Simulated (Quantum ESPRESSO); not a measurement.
# Monolayer T-PtSe2: surface electronic structure, part 2 of 12

Wanted: the bands by layer, the work function or ionisation potential, and valence spectra of monolayer T-PtSe2.

From the literature, measured:
- Band energy, conduction band minimum above the Fermi level, 1 ML: 0.24 eV (scanning tunnelling spectroscopy; MBE-grown monolayer islands on bilayer graphene; relative to Fermi level, set by substrate work function and charge transfer from graphene; average over islands). “Atomic-layer controlled THz Spintronic emission from Epitaxially grown Two dimensional PtSe2/ferromagnet heterostructures”, 2023, arxiv:2305.06895.
- Core-level shift, Se 3d shift between 1H and 1T PtSe2 (magnitude; sign not stated in text): 0.4 eV (in-situ synchrotron XPS; 1T monolayer on Pt(111) annealed at 400 C to the 1H/1T pattern; Mixed 1H/1T film with Se loss on Pt(111); new peaks assigned to 1H by analogy with MoTe2; sign of shift not stated.). “Intrinsically patterned two-dimensional materials for selective adsorption of molecules and nanoclusters”, 2020, arxiv:2004.02433.
- Band energy, valence band maximum of the first layer, energy below the Fermi level: 1.47 eV (scanning tunnelling spectroscopy; MBE-grown first layer on HOPG; 77 K; Relative to the Fermi level, which depends on substrate and doping; not an intrinsic band energy). “Precise Layer-Dependent Electronic Structure of MBE-Grown PtSe2”, 2021, arxiv:2105.03334.

Quantum ESPRESSO 7.5; DFT, PBE, plane waves, ultrasoft GBRV pseudopotentials, scalar-relativistic (the session's first sound run).

So far. Step 2 (The crystal that the slab is cut from: self-consistent …): The run ends at a pressure of 6.88 GPa, with forces up to 0.56 eV/Å.

The database entry behind the starting cell has ideal inner coordinates that were not refined, so it need not match the best structure at ambient conditions.

**3. The crystal that the slab is cut from: levels for the DOS**

The levels for the density of states are solved on the fixed potential, without another SCF cycle.

File nscf.in:

```
&control
  calculation = 'nscf'
  prefix = 'pes'
  outdir = './tmp'
  pseudo_dir = './pp'
  verbosity = 'high'
/
&system
  ibrav = 0
  nat = 3
  ntyp = 2
  ecutwfc = 40.0
  ecutrho = 200.0
  occupations = 'smearing'
  nbnd = 26
  smearing = 'fd'
  degauss = 0.00147
/
&electrons
  conv_thr = 3e-09
  mixing_beta = 0.5
  electron_maxstep = 120
  diago_full_acc = .true.
/
ATOMIC_SPECIES
Pt 195.0840 pt_pbe_v1.4.uspp.F.UPF
Se 78.9710 se_pbe_v1.uspp.F.UPF
CELL_PARAMETERS angstrom
 3.724000000 0.000000000 0.000000000
 -1.862000000 3.225078604 0.000000000
 0.000000000 0.000000000 5.062000000
ATOMIC_POSITIONS crystal
Pt 0.000000000 0.000000000 0.000000000
Se 0.666666667 0.333333333 0.750000000
Se 0.333333333 0.666666667 0.250000000
K_POINTS automatic
12 12 8 0 0 0
```

Run with:

```bash
$ OMP_NUM_THREADS=1 mpirun -n 8 pw.x -nk 8 -in nscf.in > nscf.out
```

Log:

```text
[banner, memory and clock lines left out]
Program PWSCF v.7.5 starts

          URL

     Atomic positions and unit cell read from directory:
     ./tmp/pes.save/

     Message from routine setup:
     using ibrav=0 with symmetry is DISCOURAGED, use correct ibrav instead

     G-vector sticks info

     bravais-lattice index     =            0
     lattice parameter (alat)  =       7.0373  a.u.
     unit-cell volume          =     410.2690 (a.u.)^3
     number of atoms/cell      =            3
     number of atomic types    =            2
     number of electrons       =        28.00
     number of Kohn-Sham states=           26
     kinetic-energy cutoff     =      40.0000  Ry
     charge density cutoff     =     200.0000  Ry
     Exchange-correlation= SLA  PW   PBE  PBE
                           (   1   4   3   4   0   0   0)

     celldm(1)=   7.037340  celldm(2)=   0.000000  celldm(3)=   0.000000
     celldm(4)=   0.000000  celldm(5)=   0.000000  celldm(6)=   0.000000

     crystal axes: (cart. coord. in units of alat)
               a(1) = (   1.000000   0.000000   0.000000 )
               a(2) = (  -0.500000   0.866025   0.000000 )
               a(3) = (   0.000000   0.000000   1.359291 )

     reciprocal axes: (cart. coord. in units 2 pi/alat)
               b(1) = (  1.000000  0.577350 -0.000000 )
               b(2) = (  0.000000  1.154701  0.000000 )
               b(3) = (  0.000000 -0.000000  0.735678 )

     PseudoPot. # 1 for Pt read from file:
     ./pp/pt_pbe_v1.4.uspp.F.UPF
     Pseudo is Ultrasoft + core correction, Zval = 16.0
     Generated by new atomic code, or converted to UPF format
     Using radial grid of  985 points,  6 beta functions with:
                l(1) =   0
                l(2) =   0
                l(3) =   1
                l(4) =   1
                l(5) =   2
                l(6) =   2
     Q(r) pseudized with  8 coefficients,  rinner =    1.300   1.300   1.300
                                                       1.300   1.300

     PseudoPot. # 2 for Se read from file:
     ./pp/se_pbe_v1.uspp.F.UPF
     Pseudo is Ultrasoft + core correction, Zval =  6.0
     Generated by new atomic code, or converted to UPF format
     Using radial grid of  877 points,  6 beta functions with:
                l(1) =   0
                l(2) =   0
                l(3) =   1
                l(4) =   1
                l(5) =   2
                l(6) =   2
     Q(r) pseudized with  8 coefficients,  rinner =    1.300   1.300   1.300
                                                       1.300   1.300

     atomic species   valence    mass     pseudopotential
     Pt               16.00   195.08400     Pt( 1.00)
     Se                6.00    78.97100     Se( 1.00)

     12 Sym. Ops., with inversion, found

                                    s                        frac. trans.

      isym =  1     identity

 cryst.   s( 1) = (     1          0          0      )
                  (     0          1          0      )
                  (     0          0          1      )

 cart.    s( 1) = (  1.0000000 -0.0000000  0.0000000 )
                  (  0.0000000  1.0000000  0.0000000 )
                  (  0.0000000  0.0000000  1.0000000 )

      isym =  2     180 deg rotation - cart. axis [1,0,0]

 cryst.   s( 2) = (     1          0          0      )
                  (    -1         -1          0      )
                  (     0          0         -1      )

 cart.    s( 2) = (  1.0000000 -0.0000000  0.0000000 )
                  (  0.0000000 -1.0000000  0.0000000 )
                  (  0.0000000  0.0000000 -1.0000000 )

      isym =  3     120 deg rotation - cryst. axis [0,0,1]

 cryst.   s( 3) = (     0          1          0      )
                  (    -1         -1          0      )
                  (     0          0          1      )

 cart.    s( 3) = ( -0.5000000 -0.8660254  0.0000000 )
                  (  0.8660254 -0.5000000  0.0000000 )
                  (  0.0000000  0.0000000  1.0000000 )

      isym =  4     120 deg rotation - cryst. axis [0,0,-1]

 cryst.   s( 4) = (    -1         -1          0      )
                  (     1          0          0      )
                  (     0          0          1      )

 cart.    s( 4) = ( -0.5000000  0.8660254  0.0000000 )
                  ( -0.8660254 -0.5000000  0.0000000 )
                  (  0.0000000  0.0000000  1.0000000 )

      isym =  5     180 deg rotation - cryst. axis [0,1,0]

 cryst.   s( 5) = (    -1         -1          0      )
[...]
cart.    s( 5) = ( -0.5000000 -0.8660254  0.0000000 )
[...]
isym =  6     180 deg rotation - cryst. axis [1,1,0]

 cryst.   s( 6) = (     0          1          0      )
[...]
cart.    s( 6) = ( -0.5000000  0.8660254  0.0000000 )
[...]
isym =  7     inversion

 cryst.   s( 7) = (    -1          0          0      )
[...]
cart.    s( 7) = ( -1.0000000  0.0000000  0.0000000 )
[...]
isym =  8     inv. 180 deg rotation - cart. axis [1,0,0]

 cryst.   s( 8) = (    -1          0          0      )
[...]
cart.    s( 8) = ( -1.0000000  0.0000000  0.0000000 )
[...]
isym =  9     inv. 120 deg rotation - cryst. axis [0,0,1]

 cryst.   s( 9) = (     0         -1          0      )
[...]
cart.    s( 9) = (  0.5000000  0.8660254  0.0000000 )
[...]
isym = 10     inv. 120 deg rotation - cryst. axis [0,0,-1]

 cryst.   s(10) = (     1          1          0      )
[...]
cart.    s(10) = (  0.5000000 -0.8660254  0.0000000 )
[...]
isym = 11     inv. 180 deg rotation - cryst. axis [0,1,0]

 cryst.   s(11) = (     1          1          0      )
                  (     0         -1          0      )
                  (     0          0          1      )

 cart.    s(11) = (  0.5000000  0.8660254  0.0000000 )
                  (  0.8660254 -0.5000000  0.0000000 )
                  (  0.0000000  0.0000000  1.0000000 )

      isym = 12     inv. 180 deg rotation - cryst. axis [1,1,0]

 cryst.   s(12) = (     0         -1          0      )
                  (    -1          0          0      )
                  (     0          0          1      )

 cart.    s(12) = (  0.5000000 -0.8660254  0.0000000 )
                  ( -0.8660254 -0.5000000  0.0000000 )
                  (  0.0000000  0.0000000  1.0000000 )

   Cartesian axes

     site n.     atom                  positions (alat units)
         1        Pt     tau(   1) = (   0.0000000   0.0000000   0.0000000  )
[...]
23.9591  24.0639

     occupation numbers
[...]
0.0000   0.0000

          k = 0.0000 0.0962 0.0920 (  1736 PWs)   bands (ev):

[...]
23.9754  24.2078

     occupation numbers
[...]
0.0000   0.0000

          k = 0.0000 0.0962 0.1839 (  1740 PWs)   bands (ev):

[...]
occupation numbers
[...]
k = 0.0000 0.0962 0.2759 (  1748 PWs)   bands (ev):

[...]
occupation numbers
[...]
k = 0.0000 0.0962-0.3678 (  1740 PWs)   bands (ev):

[...]
occupation numbers
[...]
k = 0.0000 0.1925 0.0000 (  1748 PWs)   bands (ev):

[...]
occupation numbers
[...]
k = 0.0000 0.1925 0.0920 (  1746 PWs)   bands (ev):

[...]
occupation numbers
[...]
k = 0.0000 0.1925 0.1839 (  1741 PWs)   bands (ev):

[...]
occupation numbers
[...]
k = 0.0000 0.1925 0.2759 (  1748 PWs)   bands (ev):

[...]
occupation numbers
[...]
k = 0.0000 0.1925-0.3678 (  1750 PWs)   bands (ev):

[...]
occupation numbers
[...]
k = 0.0000 0.2887 0.0000 (  1746 PWs)   bands (ev):

[...]
occupation numbers
[...]
k = 0.0000 0.2887 0.0920 (  1744 PWs)   bands (ev):

[...]
k = 0.0000 0.2887 0.1839 (  1750 PWs)   bands (ev):

[...]
k = 0.0000 0.2887 0.2759 (  1753 PWs)   bands (ev):

[...]
k = 0.0000 0.2887-0.3678 (  1746 PWs)   bands (ev):

[...]
k = 0.0000 0.3849-0.3678 (  1756 PWs)   bands (ev):

[...]
k = 0.0000 0.4811-0.3678 (  1752 PWs)   bands (ev):

[...]
k = 0.0000-0.5774 0.0000 (  1756 PWs)   bands (ev):

[...]
k = 0.0000-0.5774 0.0920 (  1762 PWs)   bands (ev):

[...]
k = 0.0000-0.5774 0.1839 (  1758 PWs)   bands (ev):

[...]
k = 0.0000-0.5774 0.2759 (  1752 PWs)   bands (ev):

[...]
k = 0.0000-0.5774-0.3678 (  1752 PWs)   bands (ev):

[...]
k = 0.0833 0.1443-0.3678 (  1748 PWs)   bands (ev):

[...]
k = 0.0833 0.2406-0.3678 (  1756 PWs)   bands (ev):

[...]
k = 0.0833 0.3368-0.3678 (  1752 PWs)   bands (ev):

[...]
k = 0.0833 0.4330-0.3678 (  1752 PWs)   bands (ev):

[...]
k = 0.0833 0.5292-0.3678 (  1756 PWs)   bands (ev):

[...]
k = 0.1667 0.2887-0.3678 (  1752 PWs)   bands (ev):

[...]
k = 0.1667 0.3849-0.3678 (  1760 PWs)   bands (ev):

[...]
k = 0.1667 0.4811-0.3678 (  1748 PWs)   bands (ev):

[...]
k = 0.1667 0.5774-0.3678 (  1748 PWs)   bands (ev):

[...]
k = 0.2500 0.4330-0.3678 (  1750 PWs)   bands (ev):

[...]
k = 0.2500 0.5292 0.0000 (  1772 PWs)   bands (ev):

[...]
k = 0.2500 0.5292 0.0920 (  1770 PWs)   bands (ev):

[...]
k = 0.2500 0.5292 0.1839 (  1764 PWs)   bands (ev):

[...]
k = 0.2500 0.5292 0.2759 (  1747 PWs)   bands (ev):

[...]
k = 0.3333 0.5774 0.0000 (  1773 PWs)   bands (ev):

[...]
k = 0.3333 0.5774 0.0920 (  1770 PWs)   bands (ev):

[...]
k = 0.3333 0.5774 0.1839 (  1761 PWs)   bands (ev):

[...]
k = 0.3333 0.5774 0.2759 (  1743 PWs)   bands (ev):

[...]
k = 0.0000 0.2887-0.1839 (  1750 PWs)   bands (ev):

[...]
k = 0.0000 0.2887-0.2759 (  1753 PWs)   bands (ev):

[...]
k = 0.0000 0.3849-0.0920 (  1756 PWs)   bands (ev):

[...]
k = 0.0000 0.3849-0.1839 (  1743 PWs)   bands (ev):

[...]
k = 0.0000 0.3849-0.2759 (  1755 PWs)   bands (ev):

[...]
k = 0.0000 0.4811-0.0920 (  1754 PWs)   bands (ev):

[...]
k = 0.0000 0.4811-0.1839 (  1752 PWs)   bands (ev):

[...]
k = 0.0000 0.4811-0.2759 (  1744 PWs)   bands (ev):

[...]
k =-0.0833 0.2406-0.0920 (  1745 PWs)   bands (ev):

[...]
k =-0.0833 0.2406-0.1839 (  1745 PWs)   bands (ev):

[...]
k =-0.0833 0.2406-0.2759 (  1746 PWs)   bands (ev):

[...]
k =-0.0833 0.3368-0.0920 (  1753 PWs)   bands (ev):

[...]
k =-0.0833 0.3368-0.1839 (  1752 PWs)   bands (ev):

[...]
k =-0.0833 0.3368-0.2759 (  1749 PWs)   bands (ev):

[...]
k =-0.0833 0.4330-0.0920 (  1754 PWs)   bands (ev):

[...]
k =-0.0833 0.4330-0.1839 (  1754 PWs)   bands (ev):

[...]
k =-0.0833 0.4330-0.2759 (  1753 PWs)   bands (ev):

[...]
k =-0.0833 0.5292-0.0920 (  1760 PWs)   bands (ev):

[...]
k =-0.0833 0.5292-0.1839 (  1759 PWs)   bands (ev):

[...]
k =-0.0833 0.5292-0.2759 (  1751 PWs)   bands (ev):

[...]
k =-0.1667 0.3849-0.0920 (  1754 PWs)   bands (ev):

[...]
k =-0.1667 0.3849-0.1839 (  1755 PWs)   bands (ev):

[...]
occupation numbers
[...]
k =-0.1667 0.3849-0.2759 (  1759 PWs)   bands (ev):

[...]
occupation numbers
[...]
k =-0.1667 0.4811-0.0920 (  1757 PWs)   bands (ev):

[...]
occupation numbers
[...]
k =-0.1667 0.4811-0.1839 (  1759 PWs)   bands (ev):

[...]
occupation numbers
[...]
k =-0.1667 0.4811-0.2759 (  1757 PWs)   bands (ev):

[...]
25.1267  26.1415

     occupation numbers
[...]
0.0000   0.0000

          k =-0.2500 0.5292-0.0920 (  1770 PWs)   bands (ev):

[...]
25.7222  26.7517

     occupation numbers
[...]
0.0000   0.0000

          k =-0.2500 0.5292-0.1839 (  1764 PWs)   bands (ev):

[...]
25.2389  25.8953

     occupation numbers
[...]
1.0000   1.0000   1.0000   1.0000   1.0000   1.0000   0.0000   0.0000
     0.0000   0.0000   0.0000   0.0000   0.0000   0.0000   0.0000   0.0000
     0.0000   0.0000

          k =-0.2500 0.5292-0.2759 (  1747 PWs)   bands (ev):

   -42.6626 -42.6592 -42.5624  -2.5174  -2.4519   4.3087   4.8321   5.4053
     6.3584   6.6566   7.5532   7.6240   8.7257   8.9262  12.5051  13.2085
    17.0608  18.0664  19.1038  19.3844  20.6852  21.2837  22.2272  23.5075
    24.6373  25.2186

     occupation numbers
     1.0000   1.0000   1.0000   1.0000   1.0000   1.0000   1.0000   1.0000
     1.0000   1.0000   1.0000   1.0000   1.0000   1.0000   0.0000   0.0000
     0.0000   0.0000   0.0000   0.0000   0.0000   0.0000   0.0000   0.0000
     0.0000   0.0000

     the Fermi energy is    11.2658 ev
     (compare with:    11.2990 eV, computed in scf)

     XML data file, pseudopotentials, collected wavefunctions

                                        0.00s GPU  (    1368 calls)
```

Run time: 20 s. Hardware: 8 MPI ranks of Arm Neoverse V2, shared host; 2.7 min of CPU time.

This step gave:

* Fermi energy: 11.27 eV

(Continued in part 3 of 12.)

[Logs are printed without paths, hosts, clocks, repeated set-up lines and the standing remarks that a program may print on its own settings, such as how far it seeks lower states.]

[Hosts, paths, dates, database ids (printed as entryN), source tags and the programs' standing remarks are cut or masked in the printed files.]

[Maps of the electrostatic potential energy from the unnamed code leave out the sawtooth potential of an applied field or a dipole correction, so their vacuum need not be flat; work functions include it.]
